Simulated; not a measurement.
## BP (F-43m): V_P-Be_B, q = 0

Wanted: the geometry of V_P-Be_B at charge 0 in BP (F-43m), and the states that it brings. We take a cell of 54 host atoms with 1 site emptied and Be put on another atom's site.

Program: an electronic-structure code. Level of theory: plane-wave PAW DFT, r2SCAN; relaxation and single points of a defect supercell. Results are calculated unless marked as measured.

### 1. The starting structure

The cell holds 53 atoms: 26 B, 26 P and 1 Be. Cell: a = 9.623 Å, b = 9.623 Å, c = 9.623 Å, α = 60.0°, β = 60.0°, γ = 60.0°. It derives from BP (space group F-43m). Nearest the centre at fractional (0.292, 0.625, 0.625): Be34 at 0.98 Å, P15 at 2.47 Å, P11 at 2.47 Å, P27 at 2.47 Å, B16 at 2.47 Å, B28 at 2.47 Å, B32 at 2.47 Å, B5 at 3.35 Å.

Known beforehand: the electronic dielectric constant, 9.31, and the static one, 9.42, computed on the host (DFPT, PBEsol, on the r2SCAN cell), and a cell off the functional's own equilibrium shifts the ionic part.

The cell's shortest repeat is 9.6 Å.

Spin is on, and the cell's moment is fixed at 2 μB.

### 2. Relaxation, r2SCAN

Each atom starts 0.05 Å or so off its site in a random direction: a symmetric start keeps its symmetry, and would miss off-centre moves and Jahn–Teller distortions. Forces are taken on a 2×2×2 shifted mesh. The moment is locked at 2 μB to get this spin state; other moments, where tried, are runs of their own.

Contents of q0_M2.relax/input.yaml:

```yaml
crystal:
  lattice:
    - [0.0, 6.80455623, 6.80455623]
    - [6.80455623, 0.0, 6.80455623]
    - [6.80455623, 6.80455623, 0.0]
  atoms:
    - { symbol: B, position: [0.0, 0.0, 0.0] }
    - { symbol: P, position: [0.25, 0.25, 0.25] }
    - { symbol: B, position: [0.0, 0.0, 0.33333333] }
    - { symbol: P, position: [0.25, 0.25, 0.58333333] }
    - { symbol: B, position: [0.0, 0.0, 0.66666667] }
    - { symbol: P, position: [0.25, 0.25, 0.91666667] }
    - { symbol: B, position: [0.0, 0.33333333, 0.0] }
    - { symbol: P, position: [0.25, 0.58333333, 0.25] }
    - { symbol: B, position: [0.0, 0.33333333, 0.33333333] }
    - { symbol: B, position: [0.0, 0.33333333, 0.66666667] }
    - { symbol: P, position: [0.25, 0.58333333, 0.91666667] }
    - { symbol: B, position: [0.0, 0.66666667, 0.0] }
    - { symbol: P, position: [0.25, 0.91666667, 0.25] }
    - { symbol: B, position: [0.0, 0.66666667, 0.33333333] }
    - { symbol: P, position: [0.25, 0.91666667, 0.58333333] }
    - { symbol: B, position: [0.0, 0.66666667, 0.66666667] }
    - { symbol: P, position: [0.25, 0.91666667, 0.91666667] }
    - { symbol: B, position: [0.33333333, 0.0, 0.0] }
    - { symbol: P, position: [0.58333333, 0.25, 0.25] }
    - { symbol: B, position: [0.33333333, 0.0, 0.33333333] }
    - { symbol: P, position: [0.58333333, 0.25, 0.58333333] }
    - { symbol: B, position: [0.33333333, 0.0, 0.66666667] }
    - { symbol: P, position: [0.58333333, 0.25, 0.91666667] }
    - { symbol: B, position: [0.33333333, 0.33333333, 0.0] }
    - { symbol: P, position: [0.58333333, 0.58333333, 0.25] }
    - { symbol: B, position: [0.33333333, 0.33333333, 0.33333333] }
    - { symbol: P, position: [0.58333333, 0.58333333, 0.58333333] }
    - { symbol: B, position: [0.33333333, 0.33333333, 0.66666667] }
    - { symbol: P, position: [0.58333333, 0.58333333, 0.91666667] }
    - { symbol: B, position: [0.33333333, 0.66666667, 0.0] }
    - { symbol: P, position: [0.58333333, 0.91666667, 0.25] }
    - { symbol: B, position: [0.33333333, 0.66666667, 0.33333333] }
    - { symbol: P, position: [0.58333333, 0.91666667, 0.58333333] }
    - { symbol: Be, position: [0.33333333, 0.66666667, 0.66666667] }
    - { symbol: P, position: [0.58333333, 0.91666667, 0.91666667] }
    - { symbol: B, position: [0.66666667, 0.0, 0.0] }
    - { symbol: P, position: [0.91666667, 0.25, 0.25] }
    - { symbol: B, position: [0.66666667, 0.0, 0.33333333] }
    - { symbol: P, position: [0.91666667, 0.25, 0.58333333] }
    - { symbol: B, position: [0.66666667, 0.0, 0.66666667] }
    - { symbol: P, position: [0.91666667, 0.25, 0.91666667] }
    - { symbol: B, position: [0.66666667, 0.33333333, 0.0] }
    - { symbol: P, position: [0.91666667, 0.58333333, 0.25] }
    - { symbol: B, position: [0.66666667, 0.33333333, 0.33333333] }
    - { symbol: P, position: [0.91666667, 0.58333333, 0.58333333] }
    - { symbol: B, position: [0.66666667, 0.33333333, 0.66666667] }
    - { symbol: P, position: [0.91666667, 0.58333333, 0.91666667] }
    - { symbol: B, position: [0.66666667, 0.66666667, 0.0] }
    - { symbol: P, position: [0.91666667, 0.91666667, 0.25] }
    - { symbol: B, position: [0.66666667, 0.66666667, 0.33333333] }
    - { symbol: P, position: [0.91666667, 0.91666667, 0.58333333] }
    - { symbol: B, position: [0.66666667, 0.66666667, 0.66666667] }
    - { symbol: P, position: [0.91666667, 0.91666667, 0.91666667] }
  host:
    repeats: [3, 3, 3]
    atoms:
      - { symbol: B, position: [0.0, 0.0, 0.0] }
      - { symbol: P, position: [0.75, 0.75, 0.75] }
basis:
  ecutwfc: 500
  xc_grid: 2
hamiltonian:
  xc: r2scan
  pseudopotentials: { kind: paw, paw: { folder: soft_1 } }
kpoints:
  mp_grid: { grid: [2, 2, 2], shift: [0.5, 0.5, 0.5] }
magnetization:
  spin_polarized: true
  initial_magnetization: 2
  spin_locking: { lock_magnetization: hard }
scf:
  occupations: { method: fixed }
  max_iter: 60
output:
  forces: true
  charged_corrections:
    epsilon: 9.31
    static_epsilon: 9.42
    defect_position: [0.291667, 0.625, 0.625]
relax:
  f_tol: 0.02
  max_steps: 80
  random_displacement: { amplitude: 0.05, seed: 6924 }
checkpoint:
  write: "../q0_M2.relax.run"
  compress: false
  write_wavefunctions: true
  write_every: 100000
```

Command:

```console
$ dft run input.yaml --threads 4 --pin off --max-ram 7536MiB --backend cpu --events-out ev --progress --plain --runs-dir out
```

Numbers of over 12 decimals in the logs are rounded to 6 here.

What it wrote:

```text
[... repeated set-up lines and file paths are left out, and long positions are rounded to six places ...]
Warning: This run holds its total moment fixed (magnetization.spin_locking.lock_magnetization: hard) and mixes its density by anderson or broyden (scf.mixing.algorithm, typed or taken by auto). [...]
Engine: dft, aarch64-unknown-linux-gnu
Pseudopotentials: kind: paw
Pseudopotential: B, paw, valence charge 3, recommended cutoff 500 eV (meta_gga), soft_1/B.paw
Pseudopotential: P, paw, valence charge 5, recommended cutoff 500 eV (meta_gga), soft_1/P.paw
Pseudopotential: Be, paw, valence charge 2, recommended cutoff 500 eV (meta_gga), soft_1/Be.paw
Functional definition: r2SCAN
  parameter k0 = 0.174
  parameter k1 = 0.065
  parameter a1 = 4.9479
  exchange = r2scan_x(k0 = k0, k1 = k1, a1 = a1)
  correlation = r2scan_c
Crystal: 53 atoms, lattice volume = 630.129 Å³
Basis set: ecut = 500 eV, 16049 PW (Γ), exchange–correlation on 144×144×144 points (8 copies of the dense FFT grid, shifted against one another)
Bands: 159, of which v1, the nominal top of the filled ones, is band 105 counted from 1 (104 counted from 0)
Symmetry: 1 space group operations
k-points: 4 of 8 (time reversal used)
Non-local potential: B, projectors of the file, l = 0: 2, l = 1: 2, l = 2: 1
Non-local potential: P, projectors of the file, l = 0: 2, l = 1: 2, l = 2: 1
Non-local potential: Be, projectors of the file, l = 0: 2, l = 1: 2, l = 2: 1
PAW form: soft (Blöchl's): semilocal exchange-correlation on the pseudo side does not see the compensation charge
PAW frozen core: B, regenerated for the run's functional (the file was generated under x = pbe(κ = 0.804, μ = 0.219515), c = pbe(β = 0.066725))
PAW frozen core: P, regenerated for the run's functional (the file was generated under x = pbe(κ = 0.804, μ = 0.219515), c = pbe(β = 0.066725))
PAW frozen core: Be, regenerated for the run's functional (the file was generated under x = pbe(κ = 0.804, μ = 0.219515), c = pbe(β = 0.066725))
PAW one-centre angular grid: B, 302 points (default); XC on 223 of its mesh's 2233 points in the sphere
PAW one-centre angular grid: P, 302 points (default); XC on 160 Gauss nodes
PAW one-centre angular grid: Be, 302 points (default); XC on 224 Gauss nodes
Initial density: superposition of atomic densities (chi_scale 0.1, normalization cell, long waves kept (reshape's long-wave potential 0.06 eV rms))
Starting moments: Σ|m| = 2 μB on 53 of 53 sites
Initial wavefunctions: pseudopotential atomic-orbital guess
Functional: x = r2scan, c = r2scan; τ floored in thin density (d = 2e-4 eV/Å³)
SCF iter   1: F=—  HF=-23928.464014 eV  |F-HF|=—  |Δ(HF+E_count)|=         —  Δρ=4.15e-2 (↑4.14e-2 ↓4.15e-2)  dr2=4.58e1  dr2_τ=1.30e0  dr2_m=1.11e-1  M=2.000 μB ∫|m|=2.001 μB  β_m=1.20  ethr=3.10e-3  ⟨swp⟩=5.8  Hψ=4906  notcnv=0  defer=402
preconditioner: auto → Resta (q_TF=auto, 2.272 Å⁻¹)  ε∞=4.5  [insulator: Δε(μ)=0.016 eV  Ē_g=11.527 eV  n_scr=136 (ndim 8)  ℏωp=21.4 eV  f_vac=0.000  ε∞_Penn≈4.5]
spin=Collinear: Resta preconditioning applied to the charge; magnetization (m = ρ↑ − ρ↓) channel mixes plain (no charge-response kernel on spin).
SCF iter   2: F=—  HF=-23923.090035 eV  |F-HF|=—  |Δ(HF+E_count)|=    5.37e0  Δρ=2.88e-2 (↑2.88e-2 ↓2.88e-2)  dr2=2.12e1  dr2_τ=4.41e-2  dr2_m=5.24e-3  M=2.000 μB ∫|m|=2.115 μB  β_m=1.20  ethr=3.10e-3  ⟨swp⟩=2.9  Hψ=2012  notcnv=0  defer=410  κ⁻¹=1.0e0(r=1)
SCF iter   3: F=—  HF=-23920.029612 eV  |F-HF|=—  |Δ(HF+E_count)|=    3.06e0  Δρ=1.00e-2 (↑1.00e-2 ↓1.00e-2)  dr2=2.37e0  dr2_τ=9.21e-3  dr2_m=3.98e-3  M=2.000 μB ∫|m|=2.235 μB  β_m=1.20  ethr=3.10e-3  ⟨swp⟩=3.1  Hψ=1847  notcnv=0  defer=409  κ⁻¹=6.4e-2(r=2)
SCF iter   4: F=—  HF=-23919.963772 eV  |F-HF|=—  |Δ(HF+E_count)|=   6.58e-2  Δρ=4.83e-3 (↑4.83e-3 ↓4.79e-3)  dr2=6.25e-1  dr2_τ=1.71e-3  dr2_m=7.09e-4  M=2.000 μB ∫|m|=2.208 μB  β_m=1.20  ethr=1.13e-3  ⟨swp⟩=3.0  Hψ=1768  notcnv=0  defer=413  κ⁻¹=7.6e-3(r=3)
SCF iter   5: F=—  HF=-23919.938239 eV  |F-HF|=—  |Δ(HF+E_count)|=   2.55e-2  Δρ=1.11e-3 (↑1.11e-3 ↓1.07e-3)  dr2=2.56e-2  dr2_τ=3.41e-4  dr2_m=7.72e-4  M=2.000 μB ∫|m|=2.175 μB  β_m=1.20  ethr=2.98e-4  ⟨swp⟩=3.8  Hψ=1900  notcnv=0  defer=416  κ⁻¹=3.8e-4(r=4)
SCF iter   6: F=—  HF=-23919.946569 eV  |F-HF|=—  |Δ(HF+E_count)|=   8.33e-3  Δρ=7.23e-4 (↑6.84e-4 ↓7.23e-4)  dr2=7.13e-3  dr2_τ=1.58e-4  dr2_m=1.20e-4  M=2.000 μB ∫|m|=2.194 μB  β_m=1.20  ethr=1.22e-5  ⟨swp⟩=3.8  Hψ=1666  notcnv=0  defer=416  κ⁻¹=2.2e-4(r=5)
SCF iter   7: F=—  HF=-23919.950067 eV  |F-HF|=—  |Δ(HF+E_count)|=   3.50e-3  Δρ=5.30e-4 (↑5.30e-4 ↓4.28e-4)  dr2=4.30e-3  dr2_τ=6.26e-5  dr2_m=2.32e-4  M=2.000 μB ∫|m|=2.197 μB  β_m=1.20  ethr=3.40e-6  ⟨swp⟩=2.9  Hψ=1911  notcnv=0  defer=416  κ⁻¹=2.8e-5(r=6)
SCF iter   8: F=—  HF=-23919.951705 eV  |F-HF|=—  |Δ(HF+E_count)|=   1.64e-3  Δρ=4.44e-4 (↑4.44e-4 ↓3.29e-4)  dr2=3.15e-3  dr2_τ=3.78e-5  dr2_m=1.10e-4  M=2.000 μB ∫|m|=2.192 μB  β_m=1.20  ethr=2.05e-6  ⟨swp⟩=3.4  Hψ=1625  notcnv=0  defer=416  κ⁻¹=8.6e-6(r=7)
SCF iter   9: F=—  HF=-23919.952339 eV  |F-HF|=—  |Δ(HF+E_count)|=   6.34e-4  Δρ=2.52e-4 (↑2.52e-4 ↓2.27e-4)  dr2=1.05e-3  dr2_τ=1.42e-5  dr2_m=9.36e-6  M=2.000 μB ∫|m|=2.191 μB  β_m=1.20  ethr=1.50e-6  ⟨swp⟩=3.5  Hψ=1735  notcnv=0  defer=416  κ⁻¹=4.0e-6(r=8)
SCF iter  10: F=—  HF=-23919.952606 eV  |F-HF|=—  |Δ(HF+E_count)|=   2.67e-4  Δρ=1.12e-4 (↑8.62e-5 ↓1.12e-4)  dr2=1.38e-4  dr2_τ=2.19e-6  dr2_m=8.66e-6  M=2.000 μB ∫|m|=2.193 μB  β_m=1.20  ethr=4.98e-7  ⟨swp⟩=2.4  Hψ=1702  notcnv=0  defer=416  κ⁻¹=2.7e-6(r=8)
SCF iter  11: F=—  HF=-23919.952748 eV  |F-HF|=—  |Δ(HF+E_count)|=   1.42e-4  Δρ=6.61e-5 (↑6.61e-5 ↓5.18e-5)  dr2=8.14e-5  dr2_τ=6.58e-7  dr2_m=7.81e-6  M=2.000 μB ∫|m|=2.191 μB  β_m=1.20  ethr=6.58e-8  ⟨swp⟩=2.6  Hψ=1638  notcnv=0  defer=416  κ⁻¹=1.4e-5(r=8)
SCF iter  12: F=—  HF=-23919.952790 eV  |F-HF|=—  |Δ(HF+E_count)|=   4.13e-5  Δρ=4.67e-5 (↑4.67e-5 ↓3.19e-5)  dr2=3.93e-5  dr2_τ=3.22e-7  dr2_m=4.60e-6  M=2.000 μB ∫|m|=2.191 μB  β_m=1.20  ethr=3.87e-8  ⟨swp⟩=2.8  Hψ=1768  notcnv=0  defer=416  κ⁻¹=1.9e-5(r=8)
SCF iter  13: F=—  HF=-23919.952819 eV  |F-HF|=—  |Δ(HF+E_count)|=   2.96e-5  Δρ=1.84e-5 (↑1.72e-5 ↓1.84e-5)  dr2=4.56e-6  dr2_τ=6.19e-8  dr2_m=9.27e-7  M=2.000 μB ∫|m|=2.191 μB  β_m=1.20  ethr=4.76e-9  ⟨swp⟩=3.0  Hψ=4567  notcnv=0  κ⁻¹=1.5e-4(r=8)
SCF iter  14: F=-23919.952827 eV  HF=-23919.952827 eV  |F-HF|=2.74e-7  |Δ(HF+E_count)|=   7.83e-6  Δρ=7.72e-6 (↑7.72e-6 ↓7.21e-6)  dr2=1.27e-6  dr2_τ=8.67e-9  dr2_m=3.08e-8  M=2.000 μB ∫|m|=2.191 μB  ethr=2.17e-9  ⟨swp⟩=5.2  Hψ=3507  notcnv=0
SCF 1 converged in 14 iterations: F = -23919.952827 eV  dr2 = 1.27e-6
[...]
SCF iter   2: F=—  HF=-23922.069873 eV  |F-HF|=—  |Δ(HF+E_count)|=   5.01e-5  Δρ=8.30e-5 (↑6.48e-5 ↓8.30e-5)  dr2=1.39e-4  dr2_τ=2.38e-7  dr2_m=2.29e-6  M=2.000 μB ∫|m|=2.218 μB  β_m=1.20  ethr=8.26e-8  ⟨swp⟩=2.0  Hψ=1896  notcnv=0  defer=399  κ⁻¹=1.0e0(r=1)
SCF iter   3: F=—  HF=-23922.069846 eV  |F-HF|=—  |Δ(HF+E_count)|=   2.77e-5  Δρ=5.35e-5 (↑5.35e-5 ↓3.62e-5)  dr2=5.88e-5  dr2_τ=1.17e-7  dr2_m=6.75e-7  M=2.000 μB ∫|m|=2.218 μB  β_m=1.20  ethr=6.62e-8  ⟨swp⟩=2.1  Hψ=1610  notcnv=0  defer=392  κ⁻¹=2.0e-1(r=2)
SCF iter   4: F=—  HF=-23922.069639 eV  |F-HF|=—  |Δ(HF+E_count)|=   2.06e-4  Δρ=2.05e-5 (↑2.05e-5 ↓1.86e-5)  dr2=1.06e-5  dr2_τ=4.02e-8  dr2_m=7.30e-8  M=2.000 μB ∫|m|=2.218 μB  β_m=1.20  ethr=2.80e-8  ⟨swp⟩=2.2  Hψ=1670  notcnv=0  defer=389  κ⁻¹=4.8e-2(r=3)
SCF iter   5: F=—  HF=-23922.069641 eV  |F-HF|=—  |Δ(HF+E_count)|=   1.24e-6  Δρ=1.84e-5 (↑1.84e-5 ↓1.18e-5)  dr2=5.93e-6  dr2_τ=6.29e-8  dr2_m=8.35e-7  M=2.000 μB ∫|m|=2.218 μB  β_m=1.20  ethr=5.05e-9  ⟨swp⟩=2.2  Hψ=1646  notcnv=0  defer=389  κ⁻¹=7.3e-3(r=4)
SCF iter   6: F=—  HF=-23922.069643 eV  |F-HF|=—  |Δ(HF+E_count)|=   2.18e-6  Δρ=1.90e-5 (↑1.90e-5 ↓7.88e-6)  dr2=6.52e-6  dr2_τ=5.59e-8  dr2_m=6.93e-7  M=2.000 μB ∫|m|=2.218 μB  β_m=1.20  ethr=2.83e-9  ⟨swp⟩=2.1  Hψ=1522  notcnv=0  defer=389  κ⁻¹=7.6e-4(r=5)
SCF iter   7: F=—  HF=-23922.069645 eV  |F-HF|=—  |Δ(HF+E_count)|=   1.72e-6  Δρ=1.41e-5 (↑1.41e-5 ↓7.00e-6)  dr2=3.67e-6  dr2_τ=2.87e-8  dr2_m=3.61e-7  M=2.000 μB ∫|m|=2.218 μB  β_m=1.20  ethr=2.83e-9  ⟨swp⟩=2.4  Hψ=1615  notcnv=0  defer=389  κ⁻¹=4.5e-4(r=6)
SCF iter   8: F=—  HF=-23922.069646 eV  |F-HF|=—  |Δ(HF+E_count)|=   1.78e-6  Δρ=4.68e-6 (↑4.68e-6 ↓4.27e-6)  dr2=4.21e-7  dr2_τ=1.52e-9  dr2_m=1.11e-8  M=2.000 μB ∫|m|=2.218 μB  β_m=1.20  ethr=1.75e-9  ⟨swp⟩=3.1  Hψ=2119  notcnv=0  defer=389  κ⁻¹=3.0e-4(r=7)
SCF iter   9: F=—  HF=-23922.069646 eV  |F-HF|=—  |Δ(HF+E_count)|=   7.00e-8  Δρ=1.67e-6 (↑1.30e-6 ↓1.67e-6)  dr2=3.62e-8  dr2_τ=1.88e-10  dr2_m=1.70e-9  M=2.000 μB ∫|m|=2.218 μB  β_m=1.20  ethr=4.76e-11  ⟨swp⟩=3.1  Hψ=4315  notcnv=0  κ⁻¹=1.1e-4(r=8)
SCF iter  10: F=-23922.069646 eV  HF=-23922.069646 eV  |F-HF|=3.13e-10  |Δ(HF+E_count)|=   2.22e-8  Δρ=7.76e-7 (↑7.76e-7 ↓6.44e-7)  dr2=1.18e-8  dr2_τ=6.28e-11  dr2_m=2.85e-10  M=2.000 μB ∫|m|=2.218 μB  ethr=1.72e-11  ⟨swp⟩=4.0  Hψ=3227  notcnv=0
SCF 9 converged in 10 iterations: F = -23922.069646 eV  dr2 = 1.18e-8
relax step   9: F+E_penalty+E_count = -23922.06964647 eV  Δ(F+E_penalty+E_count) = -4.456e-5 eV  max|allowed force component| = 9.550e-3 eV/Å  Δτ_max = 0.0013 Å  (10 SCF iters, accepted)
NSCF: frozen V_eff on 4 k-points
the band table was solved once a step of the walk had ended and its energy, with any forces and stress, was formed, with the checks that follow a solve (7929 applications of the Hamiltonian). They found nothing against the state; [...]
iter 1 solved again at ethr=5.63e-12 eV; its pass at ethr=3.10e-3 eV (dr2=1.18e-8 eV) is discarded
SCF iter   1: F=—  HF=-23922.069646 eV  |F-HF|=—  |Δ(HF+E_count)|=         —  Δρ=7.77e-7 (↑7.77e-7 ↓6.44e-7)  dr2=1.18e-8  dr2_τ=6.30e-11  dr2_m=2.84e-10  M=2.000 μB ∫|m|=2.218 μB  β_m=1.20  ethr=5.63e-12  ⟨swp⟩=1.0  Hψ=3536  notcnv=0
SCF iter   2: F=-23922.069646 eV  HF=-23922.069646 eV  |F-HF|=2.15e-9  |Δ(HF+E_count)|=   2.16e-9  Δρ=6.94e-7 (↑6.94e-7 ↓5.04e-7)  dr2=1.06e-8  dr2_τ=3.32e-11  dr2_m=2.72e-10  M=2.000 μB ∫|m|=2.218 μB  ethr=5.63e-12  ⟨swp⟩=2.8  Hψ=2157  notcnv=0
SCF 10 converged in 2 iterations: F = -23922.069646 eV  dr2 = 1.06e-8
NSCF: frozen V_eff on 4 k-points
the band table was solved once a step of the walk had ended and its energy, with any forces and stress, was formed, with the checks that follow a solve (4863 applications of the Hamiltonian). They found nothing against the state; [...]
SCF converged after 2 iterations
Stability not checked: this state was not tested for a lower state beside it, because the mixer in use, unlike msr1, does not test its closes by its own steps (another_mixer; see scf.mixing.algorithm and scf.lower_state_search)
Magnetization: 2.0000 μB (106.0000 up, 104.0000 down)
Absolute magnetization: 2.2219 μB (∫|ρ↑−ρ↓|, with the PAW one-centre terms)
Spin contamination: 0.0404 ħ² per cell (⟨S²⟩ above its minimum at these occupations)
Per-site moments (μB) at R_I (Å): [(0.00425452, 0.809703), (0.00160316, 0.799115), (0.00598743, 0.808706), [... 50 left out ...]
Free energy (F): -23922.069646 eV
Harris-Foulkes:  -23922.069646 eV  (|F-HF|=2.15e-9)
Internal energy: -23922.069646 eV  (E = F + TS)
E sigma→0 (E₀):  -23922.069646 eV
Fermi energy:    9.331236 (↑ 10.022732, ↓ 8.561658) eV
--- Per-component energies (eV) ---
  E_band       = 433.199866
  E_kinetic    = 3155.543919
  E_local      = -1886.287874  (includes V_loc(G=0)·N_el)
  E_nonlocal   = 1018.055969
  E_hartree    = 568.445922
  E_xc         = -2656.250809
  E_vxc        = -2852.726988  (∫ρ·V_xc dr)
  E_paw        = -16847.185291  (= ΣΔE_a)
  E_vpaw       = -267.658787  (= ΣTr[D̂ρ^β])
  E_aug_tail   = 0.000007  (compensation charges beyond the density's cutoff)
  E_vtau       = 129.381712  (kinetic-family band-sum trace: ∫τ·v_τ [+ j·A + Jᵃ·Aᵃ] dr)
  E_ewald      = -7271.538067
  E_core_change = -2.853423  (= ΣΔE_core)
  E_smearing   = -0.000000  (= −TS)
  E_closure    = -0.000000  (closes the sum)
  Σ components = -23922.069646   (vs F -23922.069646, Δ=0.00e0)
--- Forces (eV/Å), atoms counted from 1 ---
  atom   1  B     -0.00190026     0.00080419     0.00115388
  atom   2  P      0.00531149    -0.00265458    -0.00098899
  [... 2 atoms left out ...]
  atom   5  B     -0.00439216     0.00409524     0.00132006
  [... 5 atoms left out ...]
  atom  11  P      0.00425789    -0.00542100    -0.00166448
  atom  12  B     -0.00494005     0.00414869     0.00077666
  [... 2 atoms left out ...]
  atom  15  P      0.00517497    -0.00675971    -0.00056745
  atom  16  B     -0.00007888    -0.00099324    -0.00297213
  [... 3 atoms left out ...]
  atom  20  B     -0.00384621     0.00389957    -0.00065564
  [... 6 atoms left out ...]
  atom  27  P      0.00478953    -0.00753441    -0.00382032
  atom  28  B     -0.00287772     0.00117707    -0.00268483
  [... 3 atoms left out ...]
  atom  32  B     -0.00189545     0.00045625    -0.00158219
  [... 1 atom left out ...]
  atom  34  Be    -0.00170552     0.00946658     0.00612983
  [... 19 atoms left out ...]
  max |Σ_I F_I| component: 5.59e-3 eV/Å
--- Band table (eV; the first three rows and the last of 8) ---
  k-point 0 ↑: bands = ["-7.2418", "-6.2305", "-5.6414", "-5.6396", [... 151 left out ...] "15.2334", "15.4486", "15.4509", "15.6331"]
  k-point 1 ↑: bands = ["-6.9227", "-6.5456", "-6.2331", "-5.9545", [... 151 left out ...] "15.2352", "15.2837", "15.2894", "15.5031"]
  [... further k-points left out ...]
--- Relaxed structure (9 steps of the walk, 9 accepted, 0 SCFs on fresh bases) ---
  F+E_penalty+E_count = -23922.06964647 eV   max|allowed force component| = 9.550e-3 eV/Å
  atoms:
    - { symbol: B, position: [0.000127, -0.000125, -0.000264] }
    - { symbol: P, position: [0.251535, 0.249739, 0.249728] }
    [... 2 atoms left out ...]
    - { symbol: B, position: [-0.001526, 0.002906, 0.665912] }
    [... 5 atoms left out ...]
    - { symbol: P, position: [0.246493, 0.578150, 0.921729] }
    - { symbol: B, position: [-0.001527, 0.666115, 0.002682] }
    [... 2 atoms left out ...]
    - { symbol: P, position: [0.246459, 0.921626, 0.578215] }
    - { symbol: B, position: [-0.023126, 0.675680, 0.675469] }
    [... 3 atoms left out ...]
    - { symbol: B, position: [0.333139, 0.003186, 0.331346] }
    [... 6 atoms left out ...]
    - { symbol: P, position: [0.589732, 0.578136, 0.578221] }
    - { symbol: B, position: [0.343397, 0.308788, 0.675591] }
    [... 3 atoms left out ...]
    - { symbol: B, position: [0.343429, 0.675829, 0.308340] }
    [... 1 atom left out ...]
    - { symbol: Be, position: [0.328702, 0.662285, 0.662156] }
    [... 19 atoms left out ...]
```

It took 12 min on 4 threads of Arm Neoverse V1, shared host; peak memory 3.5 GiB.

The steps of the relaxation:

```tsv
step	energy less that of the first step (eV)	largest force component (eV/Å)
1	0.0000	2.2759
2	-1.7034	0.9890
3	-2.1117	0.1219
4	-2.1154	0.0758
5	-2.1166	0.0184
6	-2.1166	0.0114
7	-2.1167	0.0079
8	-2.1168	0.0090
9	-2.1168	0.0095
```

The atoms that moved most (Å, from the sites as typed, ahead of the random displacement, the mean shift of all atoms taken out):

```tsv
atom	dx	dy	dz	length
B32	-0.101	-0.100	0.131	0.194
B28	-0.100	0.130	-0.098	0.191
B16	0.128	-0.096	-0.096	0.186
Be34	-0.054	-0.061	-0.061	0.102
P27	-0.064	0.010	0.008	0.065
P11	0.006	0.012	-0.059	0.060
P15	0.005	-0.058	0.010	0.059
B20	0.015	-0.014	0.021	0.029
```

The largest force component ends at 0.0096 eV/Å, within the tolerance of 0.02 eV/Å. The energy fell by 2.12 eV, counted from the randomly displaced start.

The atoms nearest to the centre after the run:

```tsv
atom	distance (Å)
Be34	0.876
P15	2.492
P11	2.493
P27	2.500
B16	2.634
B28	2.644
B32	2.647
P6	3.345
P13	3.346
P47	3.346
P51	3.348
P25	3.353
P21	3.353
B12	3.375
B5	3.377
B24	3.380
```

[end of part 1 of 2]

[Logs are printed without paths, hosts, clocks, repeated set-up lines and the standing remarks that a program may print on its own settings, such as how far it seeks lower states.]

[Hosts, paths, dates, database ids (printed as entryN), source tags and the programs' standing remarks are cut or masked in the printed files.]

[A defect's name tells the site on which it was built; relaxed atoms can leave that site.]

[For some hosts the program warned that the k-mesh of the response run may be too coarse for force constants and the static dielectric constant; such warnings are not shown here.]
